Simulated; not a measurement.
# The (100) face of rock-salt YN (8-atom slab): surface electronic structure, part 3 of 4

Wanted: the bands by layer, the work function or ionisation potential, and valence spectra of the (100) face of rock-salt YN (8-atom slab).

DFT, PBE, plane-wave PAW, default files, scalar-relativistic (the session's first sound run).

So far, gap on the k-mesh (eV): step 2 (the crystal that the slab is cut from) 0.179.

## (4) Bands by layer (continued)

From the valence-band maximum. The planar mean, electrostatic potential by z:

```
z (Å)  planar mean, electrostatic potential (eV)
  0.0                                       3.15
  0.5                                       3.15
  1.0                                       3.15
  1.5                                       3.15
  2.0                                       3.15
  2.5                                       3.15
  3.0                                       3.15
  3.5                                       3.14
  4.0                                       3.12
  4.5                                       3.05
  5.0                                       2.86
  5.5                                       2.26
  6.0                                      0.221
  6.5                                      -7.57
  7.0                                      -16.3
  7.5                                      -10.4
  8.0                                      -1.01
  8.5                                      -1.20
  9.0                                      -10.5
  9.5                                      -16.3
 10.0                                      -7.57
 10.5                                     -0.347
 11.0                                      -1.88
 11.5                                      -11.8
 12.0                                      -16.0
 12.5                                      -6.17
 13.0                                     -0.156
 13.5                                      -3.43
 14.0                                      -14.2
 14.5                                      -14.4
 15.0                                      -3.76
 15.5                                       1.30
 16.0                                       2.56
 16.5                                       2.96
 17.0                                       3.09
 17.5                                       3.13
 18.0                                       3.15
 18.5                                       3.15
 19.0                                       3.15
 19.5                                       3.15
 20.0                                       3.15
 20.5                                       3.15
 21.0                                       3.15
```

Shapes are the site's partial DOS without matrix elements, which overweights lines from ligand s bands. Intensity against emission energy less the core level's binding energy, zero at the valence-band maximum; read off at these points; values in % of the unpolarised maximum:

```
emission energy less the core level's binding energy (eV)  Y L-beta2     N K  N K, E along x  N K, E along y  N K, E along z
                                                    -23.0       1.72   0.148           0.151           0.151           0.143
                                                    -22.0       3.61   0.722           0.713           0.713           0.740
                                                    -21.0       4.76    1.95            2.10            2.10            1.65
                                                    -20.0       2.86   0.448           0.456           0.456           0.431
                                                    -19.0       1.70   0.123           0.126           0.126           0.115
                                                    -18.0       1.42  0.0664          0.0683          0.0683          0.0626
                                                    -17.0       1.50  0.0486          0.0498          0.0498          0.0462
                                                    -16.0       1.88  0.0423          0.0432          0.0432          0.0406
                                                    -15.0       2.76  0.0413          0.0421          0.0421          0.0398
                                                    -14.0       4.93  0.0438          0.0445          0.0445          0.0425
                                                    -13.0       11.6  0.0524          0.0529          0.0529          0.0516
                                                    -12.0       23.5  0.0984          0.0990          0.0990          0.0973
                                                    -11.9       23.7   0.101           0.102           0.102           0.100
                                                    -11.0       15.0  0.0753          0.0759          0.0759          0.0740
                                                    -10.0       6.64  0.0815          0.0826          0.0826          0.0791
                                                     -9.0       4.31   0.104           0.105           0.105           0.100
                                                     -8.0       3.94   0.140           0.143           0.143           0.135
                                                     -7.0       4.60   0.203           0.207           0.207           0.195
                                                     -6.0       6.55   0.327           0.336           0.336           0.310
                                                     -5.0       11.6   0.645           0.669           0.669           0.598
                                                     -4.0       27.4    3.51            3.84            3.84            2.85
                                                     -3.0       59.6    29.1            31.8            31.8            23.6
                                                     -2.0       95.6    80.5            79.9            79.9            81.6
                                                     -1.7       99.9    99.6             104             104            91.3
                                                     -1.0       76.0    62.9            56.6            56.6            75.4
                                                      0.0       28.3    5.02            6.24            6.24            2.58
                                                      1.0       11.6   0.769           0.784           0.784           0.741
```

Recipe: projected DOS times atomic cross section and asymmetry factor (linear light, 54.7° from the polarisation), occupied states only, Fermi edge at 300 K, a Lorentzian width of 0.1 eV growing by 0.03 eV per eV of binding energy, and a resolution of 0.1 eV. Each atom is damped by exp[−depth/(λ cos θ)], θ = 0° from the normal, λ from the universal curve. Curves are cut 10 eV under the photon energy, above any shell that the free atom's threshold puts out of reach, or at the lower edge of the window: 10.6 eV at 21.2 eV, 23.6 eV at 40.8 eV, 23.6 eV at 150 eV, 23.6 eV at 1486.7 eV and 23.6 eV at 5414.7 eV. A star in tables and legends marks shells that hold the states left over by the projection (0.4 % of the filled ones), a stand-in for orbitals that the files don't project on. Matrix elements of the solid and inelastic losses aren't modelled, nor non-dipole terms, which matter above 3 keV.

Share of each shell in the spectrum's area (%), by photon energy:

```
shell  21.2 eV  40.8 eV  150 eV  1486.7 eV  5414.7 eV
 Y 4p      0.0     40.0    37.7       86.5       93.1
 Y 4d     32.6      6.9     9.3        5.4        1.6
 N 2s      0.0      6.6    23.4        6.5        3.9
 N 2p     67.3     46.3    29.1        0.9        0.1
```

Cross sections used, in Mb an electron:

```
shell  21.2 eV  40.8 eV  150 eV  1486.7 eV  5414.7 eV
 Y 4p        -     0.84   0.051     0.0021     8.9e-5
 Y 4d      4.2     0.46   0.040     4.0e-4     4.7e-6
 N 2s        -     0.52    0.12     5.8e-4     1.4e-5
 N 2p      3.1      1.3   0.053     2.8e-5     1.8e-7
```

Regions along c: top from 12.5 to 18.3 Å, middle from 8.8 to 12.5 Å.

States with weight above 0.08 nearest the zero at (½,0) of the zone, within the window kept, -3.9 to 3.4 eV (levels that the program groups as degenerate share a row):

```
E (eV)  weight, total  weight, top  weight, middle
 -1.76           2.00         0.40            1.19
 -1.62           2.00         0.17            1.65
 -1.60           2.00         0.55            0.90
 -1.21           2.00         0.80            0.39
 -0.56           2.00         0.64            0.72
 -0.52           2.00         0.83            0.33
  1.00           2.00         0.69            0.61
  2.40           2.00         0.78            0.43
```

States with weight above 0.08 nearest the zero at Γ of the zone, within the window kept, -3.9 to 3.4 eV (levels that the program groups as degenerate share a row):

```
E (eV)  weight, total  weight, top  weight, middle
 -1.39           1.00         0.44            0.12
 -1.02           1.00         0.39            0.23
 -0.56           2.00         0.08            1.83
 -0.53           2.00         0.33            1.34
 -0.17           2.00         0.97            0.07
  0.00           2.00         0.77            0.47
  0.29           1.00         0.19            0.61
  0.86           1.00         0.39            0.22
  1.61           1.00         0.42            0.06
  1.81           1.00         0.35            0.30
```

States with weight above 0.08 nearest the zero at (0,½) of the zone, within the window kept, -3.9 to 3.4 eV (levels that the program groups as degenerate share a row):

```
E (eV)  weight, total  weight, top  weight, middle
 -3.86           2.00         0.34            1.31
 -3.30           2.00         0.78            0.44
 -2.28           2.00         0.14            1.72
 -2.12           2.00         0.43            1.13
 -1.98           2.00         0.94            0.11
 -1.55           2.00         0.80            0.39
  3.39           2.00         0.91            0.15
```

States with weight above 0.08 nearest the zero at (½,½) of the zone, within the window kept, -3.9 to 3.4 eV (levels that the program groups as degenerate share a row):

```
E (eV)  weight, total  weight, top  weight, middle
 -3.86           2.00         0.34            1.31
 -3.30           2.00         0.78            0.44
 -2.28           2.00         0.14            1.72
 -2.12           2.00         0.43            1.13
 -1.98           2.00         0.94            0.11
 -1.55           2.00         0.80            0.39
  3.39           2.00         0.91            0.15
```

The largest force component on a free atom is 0.005 eV/Å, so the atoms are at rest for these settings too.

## (5) With LDA

This step: DFT, LDA, plane-wave PAW, default files, scalar-relativistic.

The run is repeated with LDA on the same cell, to see how much the levels hang on the functional.

Contents of input.yaml:

```yaml
crystal:
  lattice:
    - [3.4485597718, 0.0, 0.0]
    - [-3.4485597718, 3.4485597718, 0.0]
    - [0.0, 0.0, 21.3155]
  atoms:
    - { symbol: "Y", position: [1.0, 1.0, 0.6694445215] }
    - { symbol: "N", position: [1.0, 0.5, 0.6677132962] }
    - { symbol: "N", position: [1.0, 1.0, 0.55720016] }
    - { symbol: "Y", position: [1.0, 0.5, 0.55720016] }
    - { symbol: "N", position: [1.0, 0.5, 0.44279984] }
    - { symbol: "Y", position: [1.0, 1.0, 0.44279984] }
    - { symbol: "N", position: [1.0, 1.0, 0.3322867038] }
    - { symbol: "Y", position: [1.0, 0.5, 0.3305554785] }
kpoints:
  mp_grid: { grid: [10, 10, 1] }
scf:
  occupations: { method: fermi_dirac, width: 0.02 }
  n_extra_bands: 8
hamiltonian:
  xc: lda
  pseudopotentials: { kind: paw }
output:
  forces: true
  write_potential: true
  volumetric_format: []
  eigenstates:
    kpoints:
      - [0.5, 0.0, 0.0]
      - [0.45833333, 0.0, 0.0]
      - [0.41666667, 0.0, 0.0]
      - [0.375, 0.0, 0.0]
      - [0.33333333, 0.0, 0.0]
      - [0.29166667, 0.0, 0.0]
      # [... 29 more points ...]
      - [0.05555556, 0.05555556, 0.0]
      - [0.02777778, 0.02777778, 0.0]
    e_range: [-8.0, 6.0]
    unfold:
      supercell_matrix: [[1, 0, 0], [0, 1, 0], [0, 0, 1]]
      layers: { axis: 3, edges: [0.140743, 0.4142, 0.5858, 0.586269, 0.859257] }
```

Launch:

```bash
$ dft run input.yaml --threads 4 --pin off --max-ram 8192MiB --backend cpu --events-out ev --progress --plain --runs-dir out
```

Numbers of over 12 decimals in the logs are rounded to 6 here.

The log of the run:

```text
[...]
Crystal: 8 atoms, lattice volume = 253.496 Å³
Basis set: ecut = 420 eV, 4915 PW (Γ)
Bands: 40, of which v1, the nominal top of the filled ones, is band 32 counted from 1 (31 counted from 0)
Symmetry: 16 space group operations
[...]
k-points: 21 of 100
[...]
SCF iter   1: F=—  HF=-16491.044146 eV  |F-HF|=—  |Δ(HF+E_count)|=         —  Δρ=8.89e-3  dr2=3.56e-1  ethr=1.77e-3  ⟨swp⟩=12.7  Hψ=4716  notcnv=0  defer=1
[...]
SCF iter   9: F=-16490.986230 eV  HF=-16490.986230 eV  |F-HF|=1.71e-8  |Δ(HF+E_count)|=   8.64e-8  Δρ=2.01e-6  dr2=2.03e-8  ethr=1.56e-10  ⟨swp⟩=20.1  Hψ=6844  notcnv=0
SCF 1 converged in 9 iterations: F = -16490.986230 eV  dr2 = 2.03e-8
[...]
SCF converged after 9 iterations
Free energy (F): -16490.986230 eV
[...]
Internal energy: -16490.986184 eV  (E = F + TS)
E sigma→0 (E₀):  -16490.986207 eV
Entropy (-TS):   -0.000047 eV (-0.006 meV/atom)
Fermi energy:    3.659047 eV
[...]
--- Forces (eV/Å), atoms counted from 1 ---
  atom   1  Y      0.00000000     0.00000000    -0.40668218
  atom   2  N      0.00000000     0.00000000    -0.29290255
  atom   3  N      0.00000000     0.00000000     0.36071300
  atom   4  Y      0.00000000     0.00000000    -0.03253705
  atom   5  N      0.00000000     0.00000000    -0.36071300
  atom   6  Y      0.00000000     0.00000000     0.03253705
  atom   7  N      0.00000000     0.00000000     0.29290255
  atom   8  Y      0.00000000     0.00000000     0.40668218
  max |Σ_I F_I| component: 5.55e-17 eV/Å
--- Band table (eV; the first three rows and the last of 21) ---
  k-point 0: bands = [... 28 lower, 3.3726, 3.3726, 3.5527, 3.5527, 3.7515, 4.3180, 5.2121, 5.2735, ... 4 higher]
  k-point 1: bands = [... 28 lower, 2.9487, 3.0386, 3.1281, 3.2674, 4.3637, 4.8289, 5.3149, 5.6641, ... 4 higher]
  k-point 2: bands = [... 28 lower, 2.2877, 2.5612, 2.5922, 2.6672, 5.3853, 5.5914, 5.8056, 5.8531, ... 4 higher]
  k-point 20: bands = [... 28 lower, 2.9929, 2.9929, 3.0393, 3.0393, 4.4779, 4.4779, 5.8907, 5.8907, ... 4 higher]
```

It took 7 s on 4 threads of Arm Neoverse V2, shared host; peak memory 0.67 GiB; 27 s of CPU time.

Numbers from this step:

```
free energy                                                         : -16490.9862 eV
Fermi energy                                                        : 3.659 eV
gap on the k-mesh                                                   : 0.1988 eV
ionisation potential, upper face                                    : 3.490 eV
upper vacuum level less the lowest empty level (Kohn–Sham affinity) : 3.291 eV
ionisation potential, lower face                                    : 3.490 eV
```

A(k,E), total over k along the path and E. Zero: valence-band maximum.

Values in eV⁻¹, 12 rows by 16 columns, each cell a mean:
```
0.58 1.90 2.64 2.18 2.07 2.41 1.77 1.85 2.29 1.77 2.14 2.66 2.20 2.07 2.41 1.77
1.70 1.28 2.25 2.69 2.38 2.41 0.34 0.29 1.09 1.45 1.51 1.99 2.70 2.38 2.41 0.34
1.64 1.04 0.42 1.86 2.11 0.58 0.14 0.13 0.53 0.98 0.35 0.30 1.79 2.11 0.58 0.14
0.99 0.42 0.37 1.48 2.48 0.32 0.16 0.16 0.27 0.37 0.25 0.29 1.37 2.48 0.32 0.16
3.89 2.50 2.36 5.11 5.88 1.76 0.43 0.43 1.41 2.24 1.14 1.72 5.02 5.88 1.76 0.43
6.04 5.36 5.14 3.85 2.70 5.97 3.85 3.82 5.32 5.52 5.65 5.38 3.98 2.70 5.97 3.85
1.50 3.03 3.14 1.93 1.81 2.92 3.99 3.94 3.23 3.23 3.27 3.21 1.97 1.81 2.92 3.99
0.23 0.89 1.12 0.29 0.25 1.17 2.82 2.87 1.81 0.82 1.75 1.49 0.30 0.25 1.17 2.82
0.10 0.16 0.17 0.10 0.10 0.18 0.91 0.94 0.24 0.16 0.22 0.20 0.11 0.10 0.18 0.91
0.06 0.08 0.08 0.06 0.06 0.08 0.14 0.15 0.09 0.08 0.09 0.09 0.06 0.06 0.08 0.14
0.04 0.05 0.05 0.04 0.04 0.05 0.07 0.07 0.05 0.05 0.05 0.05 0.04 0.04 0.05 0.07
0.03 0.03 0.03 0.03 0.03 0.03 0.04 0.04 0.03 0.03 0.03 0.03 0.03 0.03 0.03 0.04
```
Columns: k along the path (Å⁻¹) from 0 to 5.15 (not evenly spaced); rows upwards: E (eV) from -7.59 to 3.59.

Peaks of A(k,E) at the labelled points: for each region the eleven nearest the zero at most, each over 6 % of that point's highest, and the highest may be left out; weight and spread sum the levels within three half widths or 0.3 eV, so near peaks share levels. Peaks of the spectral function, the first 40 of 79 rows:

```
point  weight on  E (eV)  A (1/eV)  weight near the peak  rms spread of levels (eV)
(½,0)      total   -1.63     9.311                     8                        0.2
(½,0)      total   -0.53     6.902                     4                      0.023
(½,0)      total    0.93     3.465                     2                          0
(½,0)      total    2.35     3.355                     2                          0
(½,0)        top   -1.61     1.905                 1.925                      0.224
(½,0)        top   -1.23     1.803                 1.925                      0.224
(½,0)        top   -0.53       2.5                 1.475                      0.023
(½,0)        top    0.93     1.206                 0.697                          0
(½,0)        top    2.35     1.294                 0.777                          0
(½,0)     middle   -1.63     5.484                 4.131                      0.146
(½,0)     middle   -0.55     1.907                 1.046                      0.022
(½,0)     middle    0.93     1.046                 0.601                          0
(½,0)     middle    2.35     0.763                 0.444                          0
    Γ      total   -2.27     2.974                     2                      0.086
    Γ      total   -1.33     2.748                     2                      0.173
    Γ      total   -0.53      8.03                     9                      0.316
    Γ      total   -0.13     7.169                     9                      0.274
    Γ      total    0.75     2.521                     2                      0.283
    Γ      total    1.71     3.757                     3                        0.2
    Γ      total    2.09     2.614                     4                      0.399
    Γ      total    2.65     2.167                     2                      0.275
    Γ      total    3.53     3.389                     2                          0
    Γ        top   -2.23     0.723                 0.457                      0.083
    Γ        top   -1.35     1.013                 0.821                      0.173
    Γ        top   -1.03     1.047                 1.237                      0.354
    Γ        top   -0.11     2.621                 2.338                      0.209
    Γ        top    0.75     0.908                 0.582                      0.267
    Γ        top    1.69     1.453                 1.211                      0.204
    Γ        top    2.09     1.016                 1.396                      0.338
    Γ        top    2.65     0.503                 0.607                      0.253
    Γ        top    3.53      0.99                 0.585                          0
    Γ     middle   -2.31     1.569                 1.078                      0.084
    Γ     middle   -0.53     5.282                 3.926                      0.224
    Γ     middle    0.01     1.976                 4.312                      0.289
    Γ     middle    1.71     0.741                 0.446                      0.159
    Γ     middle    2.67     1.146                 0.714                      0.178
    Γ     middle    3.53     1.395                 0.825                          0
(0,½)      total   -3.89     3.686                     4                      0.284
(0,½)      total   -3.35     3.843                     4                      0.284
(0,½)      total   -2.11     7.816                     8                      0.269
```

The planar mean, electrostatic potential oscillates, so the rows of the table below give means over windows of 1 Å about each position, cut where the curve ends. Its maxima inside the range that stand out by 2 % of the span (Å: eV): 8.3: 0.311, 10.7: 0.386, 13.0: 0.311. Its minima: 7.1: -16.4, 9.5: -16.5, 11.8: -16.5, 14.2: -16.4.

From the valence-band maximum. Planar mean, electrostatic potential against z; means over each step:

z (Å), planar mean, electrostatic potential (eV) and a bar from the least value:
```
        0        3.5 ##############################
        1        3.5 ##############################
        2        3.5 ##############################
        3        3.5 ##############################
        4        3.5 ##############################
        5        3.1 #############################
        6       -0.5 #######################
        7      -13.5 
        8       -2.5 ###################
        9       -9.6 #######
       10       -7.7 ##########
       11       -3.1 ##################
       12      -13.1 #
       13       -1.4 #####################
       14      -12.1 ##
       15       -4.6 ################
       16        2.8 #############################
       17        3.4 ##############################
       18        3.5 ##############################
       19        3.5 ##############################
       20        3.5 ##############################
       21        3.5 ##############################
```

Levels are drawn here with a half width of 0.2 eV, so heights of A(k,E) don't compare between steps with other widths.

The two runs compared:

```
                                                                quantity  this run  base run  difference
                                   ionisation potential, upper face (eV)    3.4898    3.1531       0.337
upper vacuum level less the lowest empty level (Kohn–Sham affinity) (eV)    3.2911    2.8622       0.429
                                                  gap on the k-mesh (eV)   0.19878   0.29089     -0.0921
```

One result that differs is the gap on the k-mesh, 0.199 eV against 0.291 eV.

[end of part 3 of 4]

[Logs are printed without paths, hosts, clocks, repeated set-up lines and the standing remarks that a program may print on its own settings, such as how far it seeks lower states.]

[Hosts, paths, dates, database ids (printed as entryN), source tags and the programs' standing remarks are cut or masked in the printed files.]

[Maps of the electrostatic potential energy from the program leave out the sawtooth potential of an applied field or a dipole correction, so their vacuum need not be flat; work functions include it.]
